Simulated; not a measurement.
# Phonons of TiS2 (P-3m1) against volume, part 2 of 3

Aim: how do the optical modes of TiS2 (P-3m1) move with volume?

DFT PBE+D3(BJ), scalar-relativistic, plane waves, PAW; PAW set soft_1.

So far: Starting point; Bringing the structure to rest.

The database entry behind the starting cell is an old determination (1949), so it need not match the best structure at ambient conditions.

**3. Tight relaxation**

Phonons need small forces and stress, so the relaxation is finished with tight tolerances on 15×15×8 k points.

Input file input.yaml:

```yaml
crystal:
  lattice:
    - [3.3603863725, 0.0, 0.0]
    - [-1.6801931862, 2.9101799651, 0.0]
    - [0.0, 0.0, 5.5204162119]
  atoms:
    - { symbol: S, position: [0.3333333333, 0.6666666667, 0.2586673041] }
    - { symbol: S, position: [0.6666666667, 0.3333333333, 0.7413326959] }
    - { symbol: Ti, position: [0.0, 0.0, 0.0] }
kpoints:
  mp_grid: { grid: [15, 15, 8] }
hamiltonian:
  xc: pbe
  dispersion: d3bj
  pseudopotentials: { kind: paw, paw: { folder: soft_1 } }
scf:
  occupations: { method: methfessel_paxton, width: 0.2 }
output:
  forces: true
  stress: true
  eigenvalues: true
relax:
  adjacent_minimum: "off"
  f_tol: 0.001
  max_steps: 60
  cell: { stress_tol: 0.01 }
```

Launch:

```
dft run input.yaml --threads 4 --pin off --max-ram 10240MiB --backend cpu --events-out ev --progress --plain --runs-dir out
```

Numbers of over 12 decimals in the logs are rounded to 6 here.

What it wrote:

```text
[...]
Crystal: 3 atoms, lattice volume = 53.986 Å³
Basis set: ecut = 420 eV, 1099 PW (Γ), exchange–correlation on 48×48×80 points (8 copies of the dense FFT grid, shifted against one another)
Bands: 16, of which v1, the nominal top of the filled ones, is band 12 counted from 1 (11 counted from 0)
Symmetry: 12 space group operations
[...]
k-points: 192 of 1800
[...]
--- Relaxed structure (3 steps of the walk, 3 accepted, 1 SCFs on fresh bases) ---
[...]
cell:  # Å, volume = 54.0182 Å³
    - [3.360558, -2.8868998819205415e-11, 1.0169929143463397e-19]
    - [-1.680279, 2.910329, 0]
    - [1.6707079333890496e-19, 0, 5.523144]
  atoms:
    - { symbol: S, position: [0.333333, 0.666667, 0.258519] }
    - { symbol: S, position: [0.666667, 0.333333, 0.741481] }
    - { symbol: Ti, position: [0, 0, 0] }
[key lines of the parts left out:]
SCF converged after 7 iterations
Free energy (F): -4308.842336 eV
Fermi energy:    8.634767 eV
P = ⅓ Tr σ = 0.0020 GPa (0.020 kbar)
```

It took 9.6 s on 4 threads of Intel Xeon at 2.70GHz, shared host; peak memory 0.51 GiB.

Little changed from the start: no atom moved by 0.005 Å and no cell edge by 0.1 %.

This step gave:

```yaml
pressure: 0.001986 GPa
volume_per_atom: 18.01 Å³
```

The largest force component left is 0.32 meV/Å and the pressure is 0.002 GPa, within the tolerances set. The cell now holds 18.01 Å³/atom.

**4. Modes at rest**

The force constants come from the linear response of the density to a displacement.

The modes at rest are the reference of the series.

input.yaml, the sections that differ from step 3:

```yaml
crystal:
  lattice:
    - [3.3605581282, 0.0, 0.0]
    - [-1.6802790641, 2.9103287099, 0.0]
    - [0.0, 0.0, 5.5231437329]
  atoms:
    - { symbol: S, position: [0.3333333333, 0.6666666667, 0.2585193896] }
    - { symbol: S, position: [0.6666666667, 0.3333333333, 0.7414806104] }
    - { symbol: Ti, position: [0.0, 0.0, 0.0] }
output:
  eigenvalues: true
phonons:
  method: dfpt
# kpoints, hamiltonian, scf: as in step 3
# relax: removed
```

What it wrote:

```text
[...]
Crystal: 3 atoms, lattice volume = 54.018 Å³
Basis set: ecut = 420 eV, 1099 PW (Γ), exchange–correlation on 48×48×80 points (8 copies of the dense FFT grid, shifted against one another)
Bands: 16, of which v1, the nominal top of the filled ones, is band 12 counted from 1 (11 counted from 0)
Symmetry: 12 space group operations
k-points: 488 of 1800 (irreducible under 2 space group operations, time reversal used)
[...]
SCF iter   1: F=—  HF=-4310.601457 eV  |F-HF|=—  |Δ(HF+E_count)|=         —  Δρ=9.22e-2  dr2=1.42e1  ethr=3.10e-3  ⟨swp⟩=5.5  Hψ=42134  notcnv=0
[...]
SCF iter  12: F=-4308.842336 eV  HF=-4308.842336 eV  |F-HF|=5.46e-12  |Δ(HF+E_count)|=  4.64e-11  S|Δr|=    0.00e0  Δρ=6.41e-8  dr2=2.51e-12  ethr=1.00e-12  ⟨swp⟩=7.2  Hψ=36631  notcnv=0
the search or the solves at the SCF's close seem to have found levels that the self-consistency loop had missed (the run counts 12). By its estimate they hold under 1e-12 electrons; where the run keeps them, the occupations were computed again with them
SCF 1 converged in 12 iterations: F = -4308.842336 eV  dr2 = 2.51e-12
[...]
DFPT response loops at Γ: preconditioner auto → Kerker (q_TF=auto, 2.383 Å⁻¹) (partly filled bands, converged f_vac=0.003); β = 1.00, the filter's whole step (`scf.mixing.beta` (0.50) is not read by the response loops under this deck's `scf.mixing.preconditioner`; to damp them name `kerker` or `kerker_dos`, under which they read `scf.mixing.beta`, and type it under 1.00, their step now; both keys bind the ground state too); Broyden in place of MSR1
SCF converged after 12 iterations
[...]
Free energy (F): -4308.842336 eV
[...]
Internal energy: -4308.844568 eV  (E = F + TS)
E sigma→0 (E₀):  -4308.842894 eV
Entropy (-TS):   0.002232 eV (0.744 meV/atom)
Fermi energy:    8.634767 eV
[...]
--- Band table (eV; the first three rows and the last of 488) ---
  k-point 0: bands = [... 8 lower, 5.8484, 8.7989, 8.7989, 8.8042, 9.1767, 9.1767, 9.5172, 12.1096]
  k-point 1: bands = [... 8 lower, 5.8576, 8.3146, 8.7584, 8.7584, 9.1738, 9.1738, 9.7828, 12.1723]
  k-point 2: bands = [... 8 lower, 5.8804, 7.4476, 8.6652, 8.6652, 9.1649, 9.1649, 10.0533, 12.3235]
  k-point 487: bands = [... 8 lower, 5.2357, 5.5626, 5.9951, 6.7982, 9.6563, 10.2994, 10.5446, 11.6213]
--- Phonons (Γ-DFPT): 4 representative perturbations + reference, on 488 of 1800 k-points (Σ response iterations 12) ---
  k mesh reduced under 2 symmetry operations, with k and −k counted as one. Each operation leaves every solved perturbation unchanged. A smaller set is not used because it would not reduce the number of displacements times k-points to solve
  ASR residual: 3.690e-5 → 0.000e0 eV/Å²; symmetrization residual: 8.188e-6 eV/Å²
  pairwise dispersion correction: d3bj (s6 = 1.0, s8 = 0.7875, a1 = 0.4289, a2_bohr = 4.4407), with the weights of each atom's references fixed at the reference crystal's, and the forces and stress that the weights' published response gives there kept as a pressure on the atom's counted neighbours (hamiltonian.dispersion)
  ASR residual per site (eV/Å²): 3.69e-5 3.69e-5 4.69e-6
  Γ frequencies (cm⁻¹): 0.00 0.00 0.00 168.01 168.01 243.05 243.05 341.87 380.39
  non-analytic LO–TO correction: not included (Born effective charges unavailable; polar crystals: no LO–TO splitting at Γ)
```

Elapsed: 46 s, on 4 threads; peak memory 1.5 GiB.

This step gave:

```
sum-rule residual before enforcement                    : 3.69e-5 eV/Å²
point group                                             : -3m
highest optical mode at the zone centre (no LO-TO term) : 380.4 cm⁻¹
lowest optical zone-centre mode                         : 168.0 cm⁻¹
```

Patterns of degenerate modes are one choice out of their space. The modes at Γ (shares of kinetic energy by element, %):

```
mode  frequency (cm⁻¹)  symmetry  S %  Ti %
   1               0.0  acoustic   57    43
   2               0.0  acoustic   57    43
   3               0.0  acoustic   57    43
   4             168.0        Eu   43    57
   5             168.0        Eu   43    57
   6             243.1        Eg  100     0
   7             243.1        Eg  100     0
   8             341.9       A1g  100     0
   9             380.4       A2u   43    57
```

Displacements in mode 4 (168.0 cm⁻¹), the largest set to 1:
```
S1   0.08 -0.75  0.00
S2   0.08 -0.75  0.00
Ti3 -0.11  1.00  0.00
```

Displacements in mode 9 (380.4 cm⁻¹), the largest set to 1:
```
S1   0.00  0.00 -0.75
S2   0.00  0.00 -0.75
Ti3  0.00  0.00  1.00
```

Before it was imposed, the acoustic sum rule was missed by 3.7e-5 eV/Å². Small misses are needed for a sound result but don't prove that mesh and cutoff are converged. The lowest optical mode is real, 168 cm⁻¹.

**5. Relaxation of a member: 1.06 times the volume at rest**

The cell is set to 1.06 times the volume at rest, and shape and atoms relax at that volume.

input.yaml, the sections that differ from step 4:

```yaml
crystal:
  lattice:
    - [3.4026620304, 0.0, 0.0]
    - [-1.7013310152, 2.9467917589, 0.0]
    - [0.0, 0.0, 5.7105429791]
  atoms:
    - { symbol: S, position: [0.3333333333, 0.6666666667, 0.2511275137] }
    - { symbol: S, position: [0.6666666667, 0.3333333333, 0.7488724863] }
    - { symbol: Ti, position: [0.0, 0.0, 0.0] }
output:
  forces: true
  stress: true
  eigenvalues: true
relax:
  adjacent_minimum: "off"
  f_tol: 0.001
  max_steps: 60
  cell: { stress_tol: 0.01, fix: [volume] }
# kpoints, hamiltonian, scf: as in step 4
# phonons: removed
```

What it wrote:

```text
[...]
Crystal: 3 atoms, lattice volume = 57.259 Å³
Basis set: ecut = 420 eV, 1123 PW (Γ), exchange–correlation on 48×48×80 points (8 copies of the dense FFT grid, shifted against one another)
Bands: 16, of which v1, the nominal top of the filled ones, is band 12 counted from 1 (11 counted from 0)
Symmetry: 12 space group operations
[...]
k-points: 192 of 1800
[...]
--- Relaxed structure (3 steps of the walk, 3 accepted, 1 SCFs on fresh bases) ---
[...]
cell:  # Å, volume = 57.2593 Å³
    - [3.388753, 0, 1.5505476395510064e-18]
    - [-1.694377, 2.934746, -7.752738197755048e-19]
    - [2.6022181625942154e-18, 0, 5.757516]
  atoms:
    - { symbol: S, position: [0.333333, 0.666667, 0.247320] }
    - { symbol: S, position: [0.666667, 0.333333, 0.752680] }
    - { symbol: Ti, position: [0, 0, 0] }
[key lines of the parts left out:]
SCF converged after 7 iterations
Free energy (F): -4308.823355 eV
Fermi energy:    7.790308 eV
P = ⅓ Tr σ = -1.6616 GPa (-16.616 kbar)
```

Elapsed: 13 s, on 4 threads; peak memory 0.52 GiB; 44 s of CPU time.

The steps of the relaxation:

```
step  energy less that of the first step (eV)  largest force component (eV/Å)  pressure (GPa)  volume (Å³)
   1                                   0.0000                          0.2117           -3.05        57.26
   2                                  -0.0044                          0.0455           -1.55        57.26
   3                                  -0.0047                          0.0002           -1.66        57.26
  4*                                  -0.0047                          0.0001           -1.66        57.26
```

Relaxation steps marked * repeat the geometry before them on a plane-wave basis chosen anew for their cell, so energy and pressure can jump there.

The run keeps the 12 symmetry operations that it works with, so distortions that break them were not tested.

```
conventional cell, symmetrised  before  after  change
                         a (Å)   3.403  3.389  -0.4 %
                         b (Å)   3.403  3.389  -0.4 %
                         c (Å)   5.711  5.758  +0.8 %
              volume (Å³/atom)   19.09  19.09  -0.0 %
```

The atoms that moved most (Å, as changes of fractional coordinates times the final cell):

```
atom     dx     dy      dz  length
  S1  0.000  0.000  -0.022   0.022
  S2  0.000  0.000   0.022   0.022
```

Final coordinates:

```xyz
3
Lattice="3.3888 0.0000 0.0000 -1.6944 2.9347 0.0000 0.0000 0.0000 5.7575" Properties=species:S:1:pos:R:3 pbc="T T T"
S     0.0000    1.9565    1.4239
S     1.6944    0.9782    4.3336
Ti    0.0000    0.0000    0.0000
```

This step gave:

```
pressure        : -1.662 GPa
volume per atom : 19.09 Å³
```

The largest force component left is 0.13 meV/Å, at a pressure of -1.66 GPa.

**6. Zone-centre modes of the member: 1.06 times the volume at rest**

The zone-centre modes follow for 1.06 times the volume at rest.

input.yaml, the sections that differ from step 5:

```yaml
crystal:
  lattice:
    - [3.3887531053, 0.0, 0.0]
    - [-1.6943765527, 2.9347462764, 0.0]
    - [0.0, 0.0, 5.7575163141]
  atoms:
    - { symbol: S, position: [0.3333333333, 0.6666666667, 0.2473200781] }
    - { symbol: S, position: [0.6666666667, 0.3333333333, 0.7526799219] }
    - { symbol: Ti, position: [0.0, 0.0, 0.0] }
output:
  eigenvalues: true
phonons:
  method: dfpt
# kpoints, hamiltonian, scf: as in step 5
# relax: removed
```

What it wrote:

```text
[...]
Crystal: 3 atoms, lattice volume = 57.259 Å³
Basis set: ecut = 420 eV, 1135 PW (Γ), exchange–correlation on 48×48×80 points (8 copies of the dense FFT grid, shifted against one another)
Bands: 16, of which v1, the nominal top of the filled ones, is band 12 counted from 1 (11 counted from 0)
Symmetry: 12 space group operations
k-points: 488 of 1800 (irreducible under 2 space group operations, time reversal used)
[...]
SCF iter   1: F=—  HF=-4310.440843 eV  |F-HF|=—  |Δ(HF+E_count)|=         —  Δρ=8.47e-2  dr2=1.30e1  ethr=3.10e-3  ⟨swp⟩=5.5  Hψ=42387  notcnv=0
[...]
SCF iter  12: F=-4308.823355 eV  HF=-4308.823355 eV  |F-HF|=1.27e-11  |Δ(HF+E_count)|=  1.33e-10  S|Δr|=    0.00e0  Δρ=9.36e-8  dr2=5.71e-12  ethr=1.00e-12  ⟨swp⟩=5.7  Hψ=41616  notcnv=0
[...]
SCF 1 converged in 12 iterations: F = -4308.823355 eV  dr2 = 5.71e-12
[...]
SCF converged after 12 iterations
[...]
Free energy (F): -4308.823355 eV
[...]
Internal energy: -4308.825979 eV  (E = F + TS)
E sigma→0 (E₀):  -4308.824011 eV
Entropy (-TS):   0.002624 eV (0.875 meV/atom)
Fermi energy:    7.790308 eV
[...]
--- Band table (eV; the first three rows and the last of 488) ---
  k-point 0: bands = [... 8 lower, 5.0339, 7.6731, 7.9115, 7.9115, 8.3052, 8.3052, 8.6965, 11.3241]
  k-point 1: bands = [... 8 lower, 5.0393, 7.2942, 7.8881, 7.8881, 8.3033, 8.3033, 8.8869, 11.3628]
  k-point 2: bands = [... 8 lower, 5.0525, 6.5546, 7.8331, 7.8331, 8.2980, 8.2980, 9.1273, 11.4565]
  k-point 487: bands = [... 8 lower, 4.5714, 4.8104, 5.2155, 6.0297, 8.7922, 9.3908, 9.6139, 10.6839]
[...]
ASR residual: 4.151e-5 → 0.000e0 eV/Å²; symmetrization residual: 5.129e-6 eV/Å²
[...]
ASR residual per site (eV/Å²): 4.15e-5 4.15e-5 6.92e-6
  Γ frequencies (cm⁻¹): 0.00 0.00 0.00 146.17 146.17 238.32 238.32 330.58 364.41
[...]
```

Run time: 54 s. Hardware: 4 threads; peak memory 1.6 GiB.

Numbers from this step:

- sum-rule residual before enforcement: 4.15e-5 eV/Å²
- highest optical mode at the zone centre (no LO-TO term): 364.4 cm⁻¹
- lowest optical zone-centre mode: 146.2 cm⁻¹

Patterns of degenerate modes are one choice out of their space. Modes at Γ, with each element's share of the kinetic energy:

```
mode  frequency (cm⁻¹)  symmetry  S %  Ti %
   1               0.0  acoustic   57    43
   2               0.0  acoustic   57    43
   3               0.0  acoustic   57    43
   4             146.2        Eu   43    57
   5             146.2        Eu   43    57
   6             238.3        Eg  100     0
   7             238.3        Eg  100     0
   8             330.6       A1g  100     0
   9             364.4       A2u   43    57
```

The lowest optical mode is real, 146 cm⁻¹, and the highest lies at 364.4 cm⁻¹.

Between step 4 and this run (volume ratio 1.06) the value for the highest optical mode at the zone centre (no LO-TO term) moves from 380 cm⁻¹ to 364 cm⁻¹ (-4 %).

**7. Relaxation of a member: 0.9 times the volume at rest**

The cell is set to 0.9 times the volume at rest, and shape and atoms relax at that volume.

input.yaml, the sections that differ from step 6:

```yaml
crystal:
  lattice:
    - [3.2705602968, 0.0, 0.0]
    - [-1.6352801484, 2.8323883017, 0.0]
    - [0.0, 0.0, 5.2481635173]
  atoms:
    - { symbol: S, position: [0.3333333333, 0.6666666667, 0.2720373067] }
    - { symbol: S, position: [0.6666666667, 0.3333333333, 0.7279626933] }
    - { symbol: Ti, position: [0.0, 0.0, 0.0] }
output:
  forces: true
  stress: true
  eigenvalues: true
relax:
  adjacent_minimum: "off"
  f_tol: 0.001
  max_steps: 60
  cell: { stress_tol: 0.01, fix: [volume] }
# kpoints, hamiltonian, scf: as in step 6
# phonons: removed
```

What it wrote:

```text
[...]
Crystal: 3 atoms, lattice volume = 48.616 Å³
Basis set: ecut = 420 eV, 965 PW (Γ), exchange–correlation on 48×48×72 points (8 copies of the dense FFT grid, shifted against one another)
Bands: 16, of which v1, the nominal top of the filled ones, is band 12 counted from 1 (11 counted from 0)
Symmetry: 12 space group operations
[...]
k-points: 192 of 1800
[...]
--- Relaxed structure (4 steps of the walk, 4 accepted, 1 SCFs on fresh bases) ---
[...]
cell:  # Å, volume = 48.6163 Å³
    - [3.273997, 0, -2.5408696172305693e-19]
    - [-1.636998, 2.835364, 1.2704348086153015e-19]
    - [-4.077252218913604e-19, 0, 5.237152]
  atoms:
    - { symbol: S, position: [0.333333, 0.666667, 0.275213] }
    - { symbol: S, position: [0.666667, 0.333333, 0.724787] }
    - { symbol: Ti, position: [0, 0, 0] }
[key lines of the parts left out:]
SCF converged after 5 iterations
Free energy (F): -4308.748739 eV
Fermi energy:    10.234116 eV
P = ⅓ Tr σ = 6.3813 GPa (63.813 kbar)
```

It took 12 s on 4 threads; peak memory 0.5 GiB.

Relaxation path:

```
step  energy less that of the first step (eV)  largest force component (eV/Å)  pressure (GPa)  volume (Å³)
   1                                   0.0000                          0.2610            7.66        48.62
   2                                  -0.0042                          0.0351            6.21        48.62
   3                                  -0.0043                          0.0010            6.38        48.62
   4                                  -0.0043                          0.0005            6.38        48.62
  5*                                  -0.0043                          0.0005            6.38        48.62
```

Relaxation steps marked * repeat the geometry before them on a plane-wave basis chosen anew for their cell, so energy and pressure can jump there.

Forces are held to the 12 operations that the run works with; a distortion that breaks them can't arise in this run.

```
conventional cell, symmetrised  before  after  change
                         a (Å)   3.271  3.274  +0.1 %
                         b (Å)   3.271  3.274  +0.1 %
                         c (Å)   5.248  5.237  -0.2 %
              volume (Å³/atom)   16.21  16.21  -0.0 %
```

The atoms that moved most (Å, as changes of fractional coordinates times the final cell):

```
atom     dx     dy      dz  length
  S2  0.000  0.000  -0.017   0.017
  S1  0.000  0.000   0.017   0.017
```

Final coordinates:

```cif
data_structure
_symmetry_space_group_name_H-M 'P 1'
_symmetry_Int_Tables_number 1
_cell_length_a 3.2740
_cell_length_b 3.2740
_cell_length_c 5.2372
_cell_angle_alpha 90.000
_cell_angle_beta 90.000
_cell_angle_gamma 120.000
_cell_volume 48.62
loop_
_atom_site_label
_atom_site_type_symbol
_atom_site_fract_x
_atom_site_fract_y
_atom_site_fract_z
_atom_site_occupancy
S1 S 0.33333 0.66667 0.27521 1
S2 S 0.66667 0.33333 0.72479 1
Ti3 Ti 0.00000 0.00000 0.00000 1
```

This step gave:

| Quantity | Value |
| --- | --- |
| pressure | 6.381 GPa |
| volume per atom | 16.21 Å³ |

The largest force component left is 0.52 meV/Å, at a pressure of 6.38 GPa.

[end of part 2 of 3]

[Logs are printed without paths, hosts, clocks, repeated set-up lines and the standing remarks that a program may print on its own settings, such as how far it seeks lower states.]

[Hosts, paths, dates, database ids (printed as entryN), source tags and the programs' standing remarks are cut or masked in the printed files.]
